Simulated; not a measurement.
# V_N (+1) in a 104-atom cell of Li9S3N (Pm-3m)

Wanted: the geometry of V_N at charge +1 in Li9S3N (Pm-3m), and the states that it brings. We take a cell of 104 host atoms with 1 N taken out.

Main program and level: unnamed code; plane-wave PAW DFT, PBEsol; relaxation and single points of a defect supercell at fixed charge in a uniform background.

### Step 1. Set-up

The cell holds 103 atoms: 72 Li, 24 S and 7 N. Cell: a = 10.909 Å, b = 10.909 Å, c = 10.909 Å, α = 90.0°, β = 90.0°, γ = 90.0°. It derives from Li9S3N (space group Pm-3m). Nearest the centre at fractional (0.500, 0.500, 0.500): Li60 at 2.05 Å, Li3 at 2.05 Å, Li19 at 2.05 Å, Li44 at 2.05 Å, Li93 at 2.05 Å, Li87 at 2.05 Å, Li27 at 2.05 Å, Li69 at 2.05 Å. The cell carries charge +1.

The host's dielectric constants go in as inputs: 4.54 for the electrons alone, 11.18 with the ions, from a response run on this crystal (DFPT, PBEsol) at that run's own cell.

The cell's shortest repeat is 10.9 Å.

### Step 2. Relaxing the atoms, PBEsol

Each atom starts 0.05 Å or so off its site in a random direction: a symmetric start keeps its symmetry, and would miss off-centre moves and Jahn–Teller distortions. Forces are taken at one point at (¼, ¼, ¼). The cell holds 1 electron fewer than the neutral one, with a uniform background that keeps it neutral on the whole.

The input, qp1.relax/input.yaml:

```yaml
crystal:
  lattice:
    - [10.90945604, 0.0, 0.0]
    - [0.0, 10.90945604, 0.0]
    - [0.0, 0.0, 10.90945604]
  atoms:
    - { symbol: Li, position: [0.39151863, 0.10848137, 0.39151863] }
    - { symbol: Li, position: [0.10848137, 0.10848137, 0.10848137] }
    - { symbol: Li, position: [0.39151863, 0.39151863, 0.39151863] }
    - { symbol: Li, position: [0.10848137, 0.39151863, 0.10848137] }
    - { symbol: Li, position: [0.39151863, 0.10848137, 0.10848137] }
    - { symbol: Li, position: [0.39151863, 0.39151863, 0.10848137] }
    - { symbol: Li, position: [0.25, 0.25, 0.25] }
    - { symbol: Li, position: [0.10848137, 0.39151863, 0.39151863] }
    - { symbol: Li, position: [0.10848137, 0.10848137, 0.39151863] }
    - { symbol: S, position: [0.25, 0.25, 0.0] }
    - { symbol: S, position: [0.0, 0.25, 0.25] }
    - { symbol: S, position: [0.25, 0.0, 0.25] }
    - { symbol: "N", position: [0.0, 0.0, 0.0] }
    - { symbol: Li, position: [0.39151863, 0.10848137, 0.89151863] }
    - { symbol: Li, position: [0.10848137, 0.10848137, 0.60848137] }
    - { symbol: Li, position: [0.39151863, 0.39151863, 0.89151863] }
    - { symbol: Li, position: [0.10848137, 0.39151863, 0.60848137] }
    - { symbol: Li, position: [0.39151863, 0.10848137, 0.60848137] }
    - { symbol: Li, position: [0.39151863, 0.39151863, 0.60848137] }
    - { symbol: Li, position: [0.25, 0.25, 0.75] }
    - { symbol: Li, position: [0.10848137, 0.39151863, 0.89151863] }
    - { symbol: Li, position: [0.10848137, 0.10848137, 0.89151863] }
    - { symbol: S, position: [0.25, 0.25, 0.5] }
    - { symbol: S, position: [0.0, 0.25, 0.75] }
    - { symbol: S, position: [0.25, 0.0, 0.75] }
    - { symbol: "N", position: [0.0, 0.0, 0.5] }
    - { symbol: Li, position: [0.39151863, 0.60848137, 0.39151863] }
    - { symbol: Li, position: [0.10848137, 0.60848137, 0.10848137] }
    - { symbol: Li, position: [0.39151863, 0.89151863, 0.39151863] }
    - { symbol: Li, position: [0.10848137, 0.89151863, 0.10848137] }
    - { symbol: Li, position: [0.39151863, 0.60848137, 0.10848137] }
    - { symbol: Li, position: [0.39151863, 0.89151863, 0.10848137] }
    - { symbol: Li, position: [0.25, 0.75, 0.25] }
    - { symbol: Li, position: [0.10848137, 0.89151863, 0.39151863] }
    - { symbol: Li, position: [0.10848137, 0.60848137, 0.39151863] }
    - { symbol: S, position: [0.25, 0.75, 0.0] }
    - { symbol: S, position: [0.0, 0.75, 0.25] }
    - { symbol: S, position: [0.25, 0.5, 0.25] }
    - { symbol: "N", position: [0.0, 0.5, 0.0] }
    - { symbol: Li, position: [0.39151863, 0.60848137, 0.89151863] }
    - { symbol: Li, position: [0.10848137, 0.60848137, 0.60848137] }
    - { symbol: Li, position: [0.39151863, 0.89151863, 0.89151863] }
    - { symbol: Li, position: [0.10848137, 0.89151863, 0.60848137] }
    - { symbol: Li, position: [0.39151863, 0.60848137, 0.60848137] }
    - { symbol: Li, position: [0.39151863, 0.89151863, 0.60848137] }
    - { symbol: Li, position: [0.25, 0.75, 0.75] }
    - { symbol: Li, position: [0.10848137, 0.89151863, 0.89151863] }
    - { symbol: Li, position: [0.10848137, 0.60848137, 0.89151863] }
    - { symbol: S, position: [0.25, 0.75, 0.5] }
    - { symbol: S, position: [0.0, 0.75, 0.75] }
    - { symbol: S, position: [0.25, 0.5, 0.75] }
    - { symbol: "N", position: [0.0, 0.5, 0.5] }
    - { symbol: Li, position: [0.89151863, 0.10848137, 0.39151863] }
    - { symbol: Li, position: [0.60848137, 0.10848137, 0.10848137] }
    - { symbol: Li, position: [0.89151863, 0.39151863, 0.39151863] }
    - { symbol: Li, position: [0.60848137, 0.39151863, 0.10848137] }
    - { symbol: Li, position: [0.89151863, 0.10848137, 0.10848137] }
    - { symbol: Li, position: [0.89151863, 0.39151863, 0.10848137] }
    - { symbol: Li, position: [0.75, 0.25, 0.25] }
    - { symbol: Li, position: [0.60848137, 0.39151863, 0.39151863] }
    - { symbol: Li, position: [0.60848137, 0.10848137, 0.39151863] }
    - { symbol: S, position: [0.75, 0.25, 0.0] }
    - { symbol: S, position: [0.5, 0.25, 0.25] }
    - { symbol: S, position: [0.75, 0.0, 0.25] }
    - { symbol: "N", position: [0.5, 0.0, 0.0] }
    - { symbol: Li, position: [0.89151863, 0.10848137, 0.89151863] }
    - { symbol: Li, position: [0.60848137, 0.10848137, 0.60848137] }
    - { symbol: Li, position: [0.89151863, 0.39151863, 0.89151863] }
    - { symbol: Li, position: [0.60848137, 0.39151863, 0.60848137] }
    - { symbol: Li, position: [0.89151863, 0.10848137, 0.60848137] }
    - { symbol: Li, position: [0.89151863, 0.39151863, 0.60848137] }
    - { symbol: Li, position: [0.75, 0.25, 0.75] }
    - { symbol: Li, position: [0.60848137, 0.39151863, 0.89151863] }
    - { symbol: Li, position: [0.60848137, 0.10848137, 0.89151863] }
    - { symbol: S, position: [0.75, 0.25, 0.5] }
    - { symbol: S, position: [0.5, 0.25, 0.75] }
    - { symbol: S, position: [0.75, 0.0, 0.75] }
    - { symbol: "N", position: [0.5, 0.0, 0.5] }
    - { symbol: Li, position: [0.89151863, 0.60848137, 0.39151863] }
    - { symbol: Li, position: [0.60848137, 0.60848137, 0.10848137] }
    - { symbol: Li, position: [0.89151863, 0.89151863, 0.39151863] }
    - { symbol: Li, position: [0.60848137, 0.89151863, 0.10848137] }
    - { symbol: Li, position: [0.89151863, 0.60848137, 0.10848137] }
    - { symbol: Li, position: [0.89151863, 0.89151863, 0.10848137] }
    - { symbol: Li, position: [0.75, 0.75, 0.25] }
    - { symbol: Li, position: [0.60848137, 0.89151863, 0.39151863] }
    - { symbol: Li, position: [0.60848137, 0.60848137, 0.39151863] }
    - { symbol: S, position: [0.75, 0.75, 0.0] }
    - { symbol: S, position: [0.5, 0.75, 0.25] }
    - { symbol: S, position: [0.75, 0.5, 0.25] }
    - { symbol: "N", position: [0.5, 0.5, 0.0] }
    - { symbol: Li, position: [0.89151863, 0.60848137, 0.89151863] }
    - { symbol: Li, position: [0.60848137, 0.60848137, 0.60848137] }
    - { symbol: Li, position: [0.89151863, 0.89151863, 0.89151863] }
    - { symbol: Li, position: [0.60848137, 0.89151863, 0.60848137] }
    - { symbol: Li, position: [0.89151863, 0.60848137, 0.60848137] }
    - { symbol: Li, position: [0.89151863, 0.89151863, 0.60848137] }
    - { symbol: Li, position: [0.75, 0.75, 0.75] }
    - { symbol: Li, position: [0.60848137, 0.89151863, 0.89151863] }
    - { symbol: Li, position: [0.60848137, 0.60848137, 0.89151863] }
    - { symbol: S, position: [0.75, 0.75, 0.5] }
    - { symbol: S, position: [0.5, 0.75, 0.75] }
    - { symbol: S, position: [0.75, 0.5, 0.75] }
  host:
    repeats: [2, 2, 2]
    atoms:
      - { symbol: Li, position: [0.78303726, 0.21696274, 0.78303726] }
      - { symbol: Li, position: [0.21696274, 0.21696274, 0.21696274] }
      # ... 11 more atoms of the perfect host
total_charge: 1
basis:
  ecutwfc: 420
  xc_grid: 2
hamiltonian:
  xc: pbesol
kpoints:
  mp_grid: { grid: [1, 1, 1], shift: [0.25, 0.25, 0.25] }
scf:
  occupations: { method: fixed }
  max_iter: 100
output:
  forces: true
  charged_corrections:
    epsilon: 4.54
    static_epsilon: 11.18
    defect_position: [0.5, 0.5, 0.5]
relax:
  f_tol: 0.02
  max_steps: 80
  random_displacement: { amplitude: 0.05, seed: 5072 }
checkpoint:
  write: "../qp1.relax.run"
  compress: false
  write_wavefunctions: true
  write_every: 100000
```

Command:

```console
> dft run input.yaml --threads 4 --pin off --max-ram 7536MiB --backend cpu --events-out ev --progress --plain --runs-dir out
```

Numbers of over 12 decimals in the logs are rounded to 6 here.

The log of the run:

```text
[... repeated set-up lines and file paths are left out, and long positions are rounded to six places ...]
Engine: dft, x86_64-unknown-linux-gnu
Pseudopotentials: kind: paw
Pseudopotential: Li, paw, valence charge 3, recommended cutoff 420 eV (normal), Li.paw
Pseudopotential: S, paw, valence charge 6, recommended cutoff 420 eV (normal), S.paw
Pseudopotential: N, paw, valence charge 5, recommended cutoff 420 eV (normal), N.paw
Functional definition: PBEsol
  exchange = pbesol_x
  correlation = pbesol_c
Crystal: 103 atoms, lattice volume = 1298.402 Å³
Basis set: ecut = 420 eV, 25413 PW (Γ), exchange–correlation on 150×150×150 points (8 copies of the dense FFT grid, shifted against one another)
Bands: 300, of which v1, the nominal top of the filled ones, is band 197 counted from 1 (196 counted from 0)
Symmetry: 1 space group operations
k-points: 1
Non-local potential: Li, projectors of the file, l = 0: 3, l = 1: 2, l = 2: 1
Non-local potential: S, projectors of the file, l = 0: 2, l = 1: 2, l = 2: 2
Non-local potential: N, projectors of the file, l = 0: 2, l = 1: 2, l = 2: 1
PAW form: soft (Blöchl's): semilocal exchange-correlation on the pseudo side does not see the compensation charge
PAW frozen core: S, regenerated for the run's functional, and the local potential with it (the file was generated under x = pbe(κ = 0.804, μ = 0.219515), c = pbe(β = 0.066725))
PAW frozen core: N, regenerated for the run's functional, and the local potential with it (the file was generated under x = pbe(κ = 0.804, μ = 0.219515), c = pbe(β = 0.066725))
PAW one-centre angular grid: Li, 110 points (default); XC on 64 Gauss nodes
PAW one-centre angular grid: S, 110 points (default); XC on 64 Gauss nodes
PAW one-centre angular grid: N, 110 points (default); XC on 64 Gauss nodes
Initial density: superposition of atomic densities (neutral atoms scaled as one to the charged cell's electrons: chi_scale 0, normalization atom), corrected by the library's trained network
Initial wavefunctions: pseudopotential atomic-orbital guess
Functional: x = pbesol(κ = 0.804, μ = 0.123457), c = pbesol(β = 0.046)
SCF iter   1: F=—  HF=-38614.730811 eV  |F-HF|=—  |Δ(HF+E_count)|=         —  Δρ=4.14e-3  dr2=4.92e-1  ethr=1.77e-3  ⟨swp⟩=5.0  Hψ=929  notcnv=0  defer=100
preconditioner: auto → Resta (q_TF=auto, 2.237 Å⁻¹)  ε∞=3.3  [insulator: Δε(μ)=2.636 eV  Ē_g=10.682 eV  n_scr=250 (ndim 8)  ℏωp=16.3 eV  f_vac=0.000  ε∞_Penn≈3.3]
SCF iter   2: F=—  HF=-38614.552619 eV  |F-HF|=—  |Δ(HF+E_count)|=   1.78e-1  Δρ=2.08e-3  dr2=1.29e-1  ethr=1.25e-4  ⟨swp⟩=2.0  Hψ=411  notcnv=0  defer=101
SCF iter   3: F=—  HF=-38614.516844 eV  |F-HF|=—  |Δ(HF+E_count)|=   3.58e-2  Δρ=1.66e-3  dr2=5.67e-2  ethr=3.27e-5  ⟨swp⟩=3.0  Hψ=308  notcnv=0  defer=101
SCF iter   4: F=—  HF=-38614.502895 eV  |F-HF|=—  |Δ(HF+E_count)|=   1.39e-2  Δρ=3.47e-4  dr2=2.75e-3  ethr=1.44e-5  ⟨swp⟩=3.0  Hψ=308  notcnv=0  defer=101
SCF iter   5: F=—  HF=-38614.501465 eV  |F-HF|=—  |Δ(HF+E_count)|=   1.43e-3  Δρ=1.15e-4  dr2=2.46e-4  ethr=6.98e-7  ⟨swp⟩=2.0  Hψ=492  notcnv=0  defer=101
SCF iter   6: F=—  HF=-38614.501443 eV  |F-HF|=—  |Δ(HF+E_count)|=   2.14e-5  Δρ=6.58e-5  dr2=6.78e-5  ethr=6.25e-8  ⟨swp⟩=2.0  Hψ=304  notcnv=0  defer=101
SCF iter   7: F=-38614.501435 eV  HF=-38614.501435 eV  |F-HF|=4.50e-7  |Δ(HF+E_count)|=   8.45e-6  Δρ=1.49e-5  dr2=2.89e-6  ethr=2.54e-9  ⟨swp⟩=2.0  Hψ=733  notcnv=0
SCF 1 converged in 7 iterations: F = -38614.501435 eV  dr2 = 2.89e-6
  greatest PAW one-centre occupation: 1.000 electrons in one spin orbital (limit 2), on the Li atom at site 94 (counted from 0), in its partial waves of l = 0
relax step   1: F+E_penalty+E_count = -38614.50143523 eV  Δ(F+E_penalty+E_count) = +0.000e0 eV  max|allowed force component| = 9.398e-1 eV/Å  Δτ_max = 0.0000 Å  (7 SCF iters, dr2 threshold 1.00e-5 eV, accepted)
[... the SCF cycles and remarks between the steps are left out from here to the last step ...]
relax step   2: F+E_penalty+E_count = -38615.98910720 eV  Δ(F+E_penalty+E_count) = -1.488e0 eV  max|allowed force component| = 2.849e-1 eV/Å  Δτ_max = 0.1962 Å  (6 SCF iters, dr2 threshold 5.52e-5 eV, accepted)
relax step   3: F+E_penalty+E_count = -38616.21245102 eV  Δ(F+E_penalty+E_count) = -2.233e-1 eV  max|allowed force component| = 2.306e-2 eV/Å  Δτ_max = 0.1172 Å  (7 SCF iters, dr2 threshold 5.07e-6 eV, accepted)
SCF iter   1: F=—  HF=-38616.215385 eV  |F-HF|=—  |Δ(HF+E_count)|=         —  Δρ=3.85e-4  dr2=1.86e-3  ethr=1.03e-5  ⟨swp⟩=5.0  Hψ=590  notcnv=0  defer=101
SCF iter   2: F=—  HF=-38616.215184 eV  |F-HF|=—  |Δ(HF+E_count)|=   2.01e-4  Δρ=2.02e-4  dr2=4.56e-4  ethr=4.73e-7  ⟨swp⟩=1.0  Hψ=308  notcnv=0  defer=101
SCF iter   3: F=—  HF=-38616.215165 eV  |F-HF|=—  |Δ(HF+E_count)|=   1.89e-5  Δρ=1.02e-4  dr2=1.68e-4  ethr=1.16e-7  ⟨swp⟩=2.0  Hψ=304  notcnv=0  defer=97
SCF iter   4: F=—  HF=-38616.215116 eV  |F-HF|=—  |Δ(HF+E_count)|=   4.85e-5  Δρ=2.02e-5  dr2=7.37e-6  ethr=4.27e-8  ⟨swp⟩=2.0  Hψ=304  notcnv=0  defer=97
SCF iter   5: F=—  HF=-38616.213621 eV  |F-HF|=—  |Δ(HF+E_count)|=   1.50e-3  Δρ=6.27e-6  dr2=4.02e-7  ethr=1.87e-9  ⟨swp⟩=2.0  Hψ=400  notcnv=0  defer=97
SCF iter   6: F=—  HF=-38616.213621 eV  |F-HF|=—  |Δ(HF+E_count)|=   2.11e-7  Δρ=2.76e-6  dr2=1.16e-7  ethr=2.54e-11  ⟨swp⟩=4.0  Hψ=706  notcnv=0
SCF iter   7: F=-38616.213621 eV  HF=-38616.213621 eV  |F-HF|=1.20e-8  |Δ(HF+E_count)|=   1.24e-8  Δρ=1.14e-6  dr2=1.91e-8  ethr=2.54e-11  ⟨swp⟩=4.0  Hψ=603  notcnv=0
SCF 4 converged in 7 iterations: F = -38616.213621 eV  dr2 = 1.91e-8
relax step   4: F+E_penalty+E_count = -38616.21362102 eV  Δ(F+E_penalty+E_count) = -1.170e-3 eV  max|allowed force component| = 9.279e-3 eV/Å  Δτ_max = 0.0108 Å  (7 SCF iters, accepted)
NSCF: frozen V_eff on 1 k-points
the band table was solved once a step of the walk had ended and its energy, with any forces and stress, was formed, with the checks that follow a solve (1468 applications of the Hamiltonian). They found nothing against the state; [...]
SCF converged after 7 iterations
Free energy (F): -38616.213621 eV
Harris-Foulkes:  -38616.213621 eV  (|F-HF|=1.20e-8)
Internal energy: -38616.213621 eV  (E = F + TS)
E sigma→0 (E₀):  -38616.213621 eV
Fermi energy:    4.364928 eV
--- Per-component energies (eV) ---
  E_band       = -5964.083400
  E_kinetic    = 5118.264188
  E_local      = -12793.330049  (includes V_loc(G=0)·N_el)
  E_nonlocal   = -1381.130857
  E_hartree    = 3933.838423
  E_xc         = -3533.306603
  E_vxc        = -3681.690955  (∫ρ·V_xc dr)
  E_paw        = -16288.836115  (= ΣΔE_a)
  E_vpaw       = -1093.879407  (= ΣTr[D̂ρ^β])
  E_aug_tail   = 0.002091  (compensation charges beyond the density's cutoff)
  E_ewald      = -13673.398174
  E_core_change = 1.683475  (= ΣΔE_core)
  E_smearing   = -0.000000  (= −TS)
  E_closure    = 0.000000  (closes the sum)
  E_deformation_potential = 13.959112  (in the stress; not in F)
  Σ components = -38616.213621   (vs F -38616.213621, Δ=0.00e0)
--- Forces (eV/Å), atoms counted from 1 ---
  atom   1  Li    -0.00438870    -0.00849297    -0.00601208
  atom   2  Li    -0.00289581    -0.00501506    -0.00361680
  atom   3  Li    -0.00348344    -0.00264056    -0.00297952
  [... 15 atoms left out ...]
  atom  19  Li    -0.00392406    -0.00433845    -0.00481327
  [... 7 atoms left out ...]
  atom  27  Li    -0.00469997    -0.00460581    -0.00575818
  [... 16 atoms left out ...]
  atom  44  Li     0.00563462     0.00370938     0.00322038
  [... 6 atoms left out ...]
  atom  51  S      0.00610434    -0.00016083    -0.00538787
  [... 8 atoms left out ...]
  atom  60  Li    -0.00522204    -0.00302768    -0.00270337
  [... 8 atoms left out ...]
  atom  69  Li     0.00344776     0.00422546     0.00520212
  [... 17 atoms left out ...]
  atom  87  Li     0.00342460     0.00515715     0.00424052
  [... 5 atoms left out ...]
  atom  93  Li     0.00414475     0.00317982     0.00274952
  [... 9 atoms left out ...]
  atom 103  S     -0.00892305    -0.00116345    -0.00873984
  max |Σ_I F_I| component: 2.42e-6 eV/Å
--- Charged-cell corrections in eV (Makov–Payne, q = +1.000 e, ε = 11.180) ---
  F (periodic)     = -38616.213621  (uncorrected; the corrections below are reported, never added to it)
  E_corr1          = +0.167487  (monopole, q²α_M/2εL)
  F Makov-Payne    = -38616.046134  (F + E_corr1; no measured alignment; for a localised charge, not one spread in a band: unchecked)
  no potential alignment in this run, which stands beside a crystal: run the host's input off dft write-host-input, and read the two finished runs by dft place-levels (neither reads a slab, a wire or a sheet, whose cell leaves a vacuum)
--- Band table (eV) ---
  k-point 0: bands = ["-41.5646", "-41.5643", "-41.5642", "-41.5641", [... 292 left out ...] "11.6133", "11.6707", "11.6709", "11.8054"]
--- Relaxed structure (4 steps of the walk, 4 accepted, 0 SCFs on fresh bases) ---
  F+E_penalty+E_count = -38616.21362102 eV   max|allowed force component| = 9.279e-3 eV/Å
  atoms:
    - { symbol: Li, position: [0.391495, 0.108699, 0.391860] }
    - { symbol: Li, position: [0.107442, 0.107804, 0.107795] }
    - { symbol: Li, position: [0.380287, 0.380521, 0.380575] }
    [... 15 atoms left out ...]
    - { symbol: Li, position: [0.379863, 0.380181, 0.620893] }
    [... 7 atoms left out ...]
    - { symbol: Li, position: [0.379908, 0.620830, 0.380273] }
    [... 16 atoms left out ...]
    - { symbol: Li, position: [0.379189, 0.620274, 0.620340] }
    [... 6 atoms left out ...]
    - { symbol: S, position: [0.249237, 0.500194, 0.750882] }
    [... 8 atoms left out ...]
    - { symbol: Li, position: [0.620603, 0.380089, 0.380090] }
    [... 8 atoms left out ...]
    - { symbol: Li, position: [0.619958, 0.379532, 0.620176] }
    [... 17 atoms left out ...]
    - { symbol: Li, position: [0.619986, 0.620184, 0.379574] }
    [... 5 atoms left out ...]
    - { symbol: Li, position: [0.619499, 0.619815, 0.619872] }
    [... 9 atoms left out ...]
    - { symbol: S, position: [0.750429, 0.500172, 0.750740] }
```

The job ended after 34 s (4 threads of Intel Xeon 6975P-C (Granite Rapids), shared host; peak memory 2.4 GiB; 2.1 min of CPU time).

Relaxation path:

```csv
step,energy less that of the first step (eV),largest force component (eV/Å)
1,0.0000,0.9398
2,-1.4877,0.2849
3,-1.7110,0.0231
4,-1.7122,0.0093
```

The atoms that moved most (Å, from the sites as typed, ahead of the random displacement, the mean shift of all atoms taken out):

```csv
atom,dx,dy,dz,length
Li44,-0.134,0.127,0.127,0.224
Li60,0.133,-0.127,-0.127,0.224
Li19,-0.126,-0.126,0.133,0.222
Li87,0.127,0.126,-0.133,0.222
Li69,0.126,-0.133,0.125,0.222
Li27,-0.126,0.133,-0.125,0.221
Li3,-0.122,-0.122,-0.122,0.211
Li93,0.121,0.122,0.122,0.211
```

The largest force component ends at 0.0093 eV/Å, within the tolerance of 0.02 eV/Å. The energy fell by 1.71 eV, counted from the randomly displaced start.

Neighbours of the ideal centre at the end:

```csv
atom,distance (Å)
Li3,2.259
Li93,2.262
Li60,2.270
Li87,2.271
Li69,2.271
Li27,2.272
Li19,2.273
Li44,2.276
```

[end of part 1 of 2]

[Logs are printed without paths, hosts, clocks, repeated set-up lines and the standing remarks that a program may print on its own settings, such as how far it seeks lower states.]

[Hosts, paths, dates, database ids (printed as entryN), source tags and the programs' standing remarks are cut or masked in the printed files.]

[A defect's name tells the site on which it was built; relaxed atoms can leave that site.]

[For some hosts the program warned that the k-mesh of the response run may be too coarse for force constants and the static dielectric constant; such warnings are not shown here.]
